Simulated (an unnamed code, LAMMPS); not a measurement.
**Glassy 71SiO2-12Al2O3-8ZnO-8Li2O (mol %) (152 atoms): cost and accuracy of settings**

Aim: see how far forces, energy, pressure and gap of glassy 71SiO2-12Al2O3-8ZnO-8Li2O (mol %) (152 atoms) move when the settings change, and what each change costs. A setting counts as converged where the r.m.s. difference of forces stays under 1 % of the r.m.s. force.

Method: Kohn-Sham DFT, PBE, PAW (set soft_2), plane waves, in the unnamed code.

This is a report of a sequence of runs, with most program output left out.

### 1. The structure

The cell holds 152 atoms: 34 Si, 12 Al, 4 Zn, 8 Li and 94 O. Its edges and angles: a = 12.433 Å, b = 12.433 Å, c = 12.433 Å, α = 90.0°, β = 90.0°, γ = 90.0°. 152 atoms (34 Si, 12 Al, 4 Zn, 8 Li, 94 O) placed at random at 2.52 g/cm³, melted at 4000 K for 10 ps at fixed volume with the Morse and Coulomb pair potential with partial charges (Pedone, Malavasi, Menziani, Cormack and Segre, J. Phys. Chem. B 110, 11780 (2006)). Quenched from 4000 K to 300 K at 50 K/ps and fixed volume, held 10 ps at zero pressure.

Limits known from the start: The quench rate of 50 K/ps is many orders above laboratory rates, so the cell is likely richer in defects and strain than a real sample. The starting topology of bonds comes from the classical model, and needn't be the one that DFT or experiment would give. Only the Γ point is sampled in the main run, in a cell whose shortest periodic width is 12 Å.

### 2. How the cell was made

A classical potential supplies the starting structure, since it reaches far longer times than DFT.

This step: classical MD, Morse and Coulomb pair potential with partial charges (Pedone, Malavasi, Menziani, Cormack and Segre, J. Phys. Chem. B 110, 11780 (2006)) (LAMMPS 22 Jul 2025 - Update 4).

Input file in.lmp:

```
# melt-quench of Si34Al12Zn4Li8O94
units metal
atom_style charge
boundary p p p
region box block 0 12.6878 0 12.6878 0 12.6878
create_box 5 box
mass 1 28.0850   # Si
mass 2 26.9815   # Al
mass 3 65.3800   # Zn
mass 4 6.9400   # Li
mass 5 15.9990   # O
create_atoms 1 random 34 452409 NULL overlap 1.5 maxtry 2000
create_atoms 2 random 12 452416 NULL overlap 1.5 maxtry 2000
create_atoms 3 random 4 452423 NULL overlap 1.5 maxtry 2000
create_atoms 4 random 8 452430 NULL overlap 1.5 maxtry 2000
create_atoms 5 random 94 452437 NULL overlap 1.5 maxtry 2000
pair_style hybrid/overlay pedone 5.5 coul/long 8.0
pair_coeff * * coul/long
pair_coeff 1 5 pedone 0.340554 2.006700 2.100000 1   # Si-O
pair_coeff 2 5 pedone 0.361581 1.900442 2.164818 0.9   # Al-O
pair_coeff 3 5 pedone 0.001221 3.150679 2.851850 1   # Zn-O
pair_coeff 4 5 pedone 0.001114 3.429506 2.681360 1   # Li-O
pair_coeff 5 5 pedone 0.042395 1.379316 3.618701 22   # O-O
set type 1 charge 2.4
set type 2 charge 1.8
set type 3 charge 1.2
set type 4 charge 0.6
set type 5 charge -1.2
kspace_style pppm 1.0e-4
neigh_modify delay 0 every 1 check yes
thermo_style custom step time temp pe press density
thermo_modify norm yes
timestep 0.002
thermo 100
# [... 15 lines left out ...]
fix md all nvt temp 4000 300 0.2
run 37000 post no
unfix md
thermo 1666
fix md all npt temp 300 300 0.2 iso 0 0 2
run 5000 post no
unfix md
write_dump all custom glass.dump id type xs ys zs modify sort id
```

The run is started by

```bash
$ lmp -in in.lmp -log none -nocite
```

### 3. Plane-wave single point

This run is the reference for what follows, at a cutoff of 420 eV.

Input file input.yaml:

```yaml
crystal:
  lattice:
    - [12.43255, 0.0, 0.0]
    - [0.0, 12.43255, 0.0]
    - [0.0, 0.0, 12.43255]
  atoms:
    - { symbol: Si, position: [0.09199, 0.04332, 0.59185] }
    - { symbol: Si, position: [0.2709, 0.3412, 0.76113] }
    - { symbol: Si, position: [0.17075, 0.9347, 0.80778] }
    - { symbol: Si, position: [0.20228, 0.67454, 0.07812] }
    - { symbol: Si, position: [0.37116, 0.44213, 0.56331] }
    - { symbol: Si, position: [0.57785, 0.15869, 0.84512] }
    - { symbol: Si, position: [0.84707, 0.8923, 0.4081] }
    - { symbol: Si, position: [0.95806, 0.65184, 0.03306] }
    - { symbol: Si, position: [0.65589, 0.15376, 0.60236] }
    - { symbol: Si, position: [0.51182, 0.79003, 0.17105] }
    - { symbol: Si, position: [0.72793, 0.4489, 0.58626] }
    - { symbol: Si, position: [0.66878, 0.25312, 0.27016] }
    - { symbol: Si, position: [0.59417, 0.95941, 0.4449] }
    - { symbol: Si, position: [0.43807, 0.5852, 0.28533] }
    - { symbol: Si, position: [0.33082, 0.08582, 0.51697] }
    - { symbol: Si, position: [0.32575, 0.12687, 0.88215] }
    - { symbol: Si, position: [0.17943, 0.95878, 0.39544] }
    - { symbol: Si, position: [0.65204, 0.69143, 0.61002] }
    - { symbol: Si, position: [0.88342, 0.12447, 0.31691] }
    - { symbol: Si, position: [0.35233, 0.41087, 0.15039] }
    - { symbol: Si, position: [0.17319, 0.58465, 0.52871] }
    - { symbol: Si, position: [0.65387, 0.09287, 0.07675] }
    - { symbol: Si, position: [0.11574, 0.33346, 0.11805] }
    - { symbol: Si, position: [0.49274, 0.26365, 0.44923] }
    - { symbol: Si, position: [0.05773, 0.8735, 0.01349] }
    - { symbol: Si, position: [0.96585, 0.26012, 0.93356] }
    - { symbol: Si, position: [0.81163, 0.46264, 0.97104] }
    - { symbol: Si, position: [0.61202, 0.74166, 0.96016] }
    - { symbol: Si, position: [0.93245, 0.54068, 0.49536] }
    - { symbol: Si, position: [0.28112, 0.73439, 0.70486] }
    - { symbol: Si, position: [0.63027, 0.40301, 0.80108] }
    - { symbol: Si, position: [0.69366, 0.86208, 0.75793] }
    [... 114 atom lines left out ...]
    - { symbol: O, position: [0.16188, 0.80152, 0.05642] }
    - { symbol: O, position: [0.04979, 0.54116, 0.53768] }
    - { symbol: O, position: [0.21453, 0.81808, 0.7845] }
    - { symbol: O, position: [0.35675, 0.81529, 0.64094] }
    - { symbol: O, position: [0.12143, 0.59793, 0.83851] }
    - { symbol: O, position: [0.54403, 0.04604, 0.12747] }
kpoints:
  mp_grid: { grid: [1, 1, 1] }
hamiltonian:
  xc: pbe
scf:
  occupations: { method: fixed }
output:
  forces: true
  stress: true
  populations: true
  dos:
    method: { smearing: { sigma: 0.08 } }
    de: 0.1
    projected: { site_lists: { Al: [Al], Li: [Li], O: [O], Si: [Si], Zn: [Zn] } }
  eigenvalues: true
  write_density: true
  write_potential: true
  volumetric_format: npy
  elf: true
```

The run is started by

```bash
$ dft run input.yaml --threads 4 --pin off --max-ram 8192MiB --backend cpu --events-out ev --progress --plain --runs-dir out
```

Run time: 2.1 min. Hardware: 4 threads of Arm Neoverse N1, shared host; peak memory 3.1 GiB; 7.1 min of CPU time.

Numbers from this run:

```
free energy                                      : -96475.3694 eV
free energy per atom                             : -634.7064 eV/atom
SCF cycles                                       : 10
pressure                                         : 6.055 GPa
r.m.s. force component                           : 1.376 eV/Å
longest force                                    : 7.373 eV/Å
Fermi energy                                     : 3.579 eV
gap (highest filled to lowest empty level) : 3.345 eV
spilling of the projection                       : 0.01184
```

The r.m.s. force component of 1.4 eV/Å and the pressure of 6.1 GPa set the scale for the differences below.

### 4. Cutoff 500 eV

A higher cutoff tests whether the basis of the reference is converged. It goes from 420 to 500 eV.

input.yaml: that of step 3 with these lines changed.

```diff
@@ -16,3 +16,3 @@
   stress: true
-  populations: true
+  populations: intrinsic
   dos:
@@ -22,5 +22,3 @@
   eigenvalues: true
-  write_density: true
-  write_potential: true
-  volumetric_format: npy
-  elf: true
+basis:
+  ecutwfc: "500 eV"
```

The job ended after 2.5 min (4 threads; peak memory 3.7 GiB).

Forces differ from the reference by 0.80 meV/Å r.m.s., 0.058 % of their size, well within a tolerance of 1 %; the energy by -3.2 meV/atom.

### 5. Cutoff 250 eV

A lower cutoff means fewer plane waves; the question is what that does to the forces. It goes from 420 to 250 eV.

input.yaml, the sections that differ from step 4:

```yaml
output:
  forces: true
  stress: true
  populations: true
  dos:
    method: { smearing: { sigma: 0.1 } }
    de: 0.1
    projected: { site_lists: { Al: [Al], Li: [Li], O: [O], Si: [Si], Zn: [Zn] } }
  eigenvalues: true
basis:
  ecutwfc: "250 eV"
# crystal, kpoints, hamiltonian, scf: as in step 4
```

Wall time 73 s (4 threads); peak memory 1.6 GiB.

The program notes that the cutoff lies under the one recommended for these potentials.

Forces differ from the reference by 160 meV/Å r.m.s., 12 % of their size, far over a tolerance of 1 %; the energy by +1251 meV/atom, the pressure by +2.6 GPa and the gap by -0.12 eV. The setting is coarser than the default on purpose.

### 6. K-mesh 2×2×2

Large cells are often run on few k-points; this run checks whether the reference had enough.

input.yaml, the sections that differ from step 5:

```yaml
kpoints:
  mp_grid: { grid: [2, 2, 2] }
output:
  forces: true
  stress: true
  populations: true
  dos:
    method: { smearing: { sigma: 0.15 } }
    de: 0.1
    projected: { site_lists: { Al: [Al], Li: [Li], O: [O], Si: [Si], Zn: [Zn] } }
  eigenvalues: true
# crystal, hamiltonian, scf: as in step 5
# basis: removed
```

Elapsed: 24 min, on 4 threads; peak memory 6.8 GiB; 85 min of CPU time.

The program notes that it cut back its work space to fit the memory limit.

Forces differ from the reference by 1.2 meV/Å r.m.s., 0.088 % of their size, well within a tolerance of 1 %; the energy by -0.31 meV/atom. It took 24 min and 10 cycles; the reference's time can't be set against it, since the two runs asked for unlike analyses.

### 7. Functional PBEsol

PBEsol restores the gradient expansion of exchange for slowly varying densities and usually gives shorter bonds in solids than PBE.

This step: Kohn-Sham DFT, PBEsol, PAW (set soft_2), plane waves (unnamed code).

input.yaml, the sections that differ from step 6:

```yaml
kpoints:
  mp_grid: { grid: [1, 1, 1] }
hamiltonian:
  xc: pbesol
output:
  forces: true
  stress: true
  populations: intrinsic
  dos:
    method: { smearing: { sigma: 0.1 } }
    de: 0.1
    projected: { site_lists: { Al: [Al], Li: [Li], O: [O], Si: [Si], Zn: [Zn] } }
  eigenvalues: true
# crystal, scf: as in step 6
```

It took 99 s on 4 threads; peak memory 3.1 GiB; 6.3 min of CPU time.

Forces differ from the reference by 59 meV/Å r.m.s., 4.3 % of their size; the pressure by -3.0 GPa and the gap by -0.062 eV.

### 8. Another try, on a changed input

The input is spoilt on purpose; the run shows how that looks.

This step: Kohn-Sham DFT, PBE, PAW (set soft_2), plane waves (unnamed code).

input.yaml, the sections that differ from step 7:

```yaml
hamiltonian:
  xc: pbe
scf:
  occupations: { method: fermi_dirac, width: 0.3 }
  n_extra_bands: 0
  max_iter: 75
output:
  forces: true
# crystal, kpoints: as in step 7
```

It took 0.08 s on 4 threads; peak memory 0.083 GiB.

The run ended with an error.

The program's message: “Error: inconsistent input (scf.n_extra_bands, scf.occupations.method): n_bands = 404 leaves no empty band above the 404 bands per channel that the deck's 808 electrons occupy, and the occupations sear …”

The fault in the input: too few bands (scf.n_extra_bands = 0 and scf.occupations = {"method": "fermi_dirac", "width": 0.3}). The fix is to take out scf.n_extra_bands.

### 9. Other settings

Changed here: basis.xc_grid = 1, scf.mixing.algorithm = "anderson", scf.mixing.beta = 0.5, scf.mixing.ndim = 16, scf.occupations.method = "cold" and scf.occupations.width = 0.15.

input.yaml, the sections that differ from step 8:

```yaml
scf:
  occupations: { method: cold, width: 0.15 }
  mixing: { algorithm: anderson, beta: 0.5, ndim: 16 }
output:
  forces: true
  stress: true
  populations: intrinsic
  dos:
    method: { smearing: { sigma: 0.08 } }
    de: 0.1
    projected: { site_lists: { Al: [Al], Li: [Li], O: [O], Si: [Si], Zn: [Zn] } }
  eigenvalues: true
basis:
  xc_grid: 1
# crystal, kpoints, hamiltonian: as in step 8
```

Elapsed: 94 s, on 4 threads; peak memory 2.9 GiB.

Forces differ from the reference by 0.6 meV/Å r.m.s., 0.044 % of their size, well within a tolerance of 1 %.

### 10. All settings compared

Each row is set against the plane-wave reference (Kohn-Sham DFT, PBE, PAW (set soft_2), plane waves; r.m.s. force component 1.38 eV/Å). Energies are set beside the reference only for runs with its functional, potentials and electron count. The program adds a Pulay correction for the finite basis to its stress, so pressure follows the cutoff otherwise than in a code without one. Times are for 4 threads of Arm Neoverse N1, shared host. The reference's time includes ELF and grids, which some other runs skip.

```
                                                                                                                                                                run  Δ force, r.m.s. (meV/Å)  share of r.m.s. force (%)  Δ energy (meV/atom)  Δ pressure (GPa)  Δ gap (eV)  cycles     time  host memory (GiB)
                                                                                                                                                          reference                        -                          -                    -                 -           -      10  2.1 min                3.1
                                                                                                                                                      cutoff 500 eV                    0.795                     0.0578                -3.24            0.0138      0.0012      10  2.5 min                3.7
                                                                                                                                                      cutoff 250 eV                      160                       11.7                 1251              2.57      -0.115      11     73 s                1.6
                                                                                                                                                       k-mesh 2×2×2                     1.21                     0.0879               -0.305            0.0045     -4.0e-4      10   24 min                6.8
                                                                                                                                                  functional PBEsol                     59.2                       4.30                    -             -2.99     -0.0621      10     99 s                3.1
basis.xc_grid = 1, scf.mixing.algorithm = "anderson", scf.mixing.beta = 0.5, scf.mixing.ndim = 16, scf.occupations.method = "cold" and scf.occupations.width = 0.15                      0.6                     0.0436               -0.021            9.0e-4     -1.0e-4      10     94 s                2.9
```

(Part 1 of 2 ends here.)

[Logs are printed without paths, hosts, clocks, repeated set-up lines and the standing remarks that a program may print on its own settings, such as how far it seeks lower states.]

[Hosts, paths, dates, database ids (printed as entryN), source tags and the programs' standing remarks are cut or masked in the printed files.]
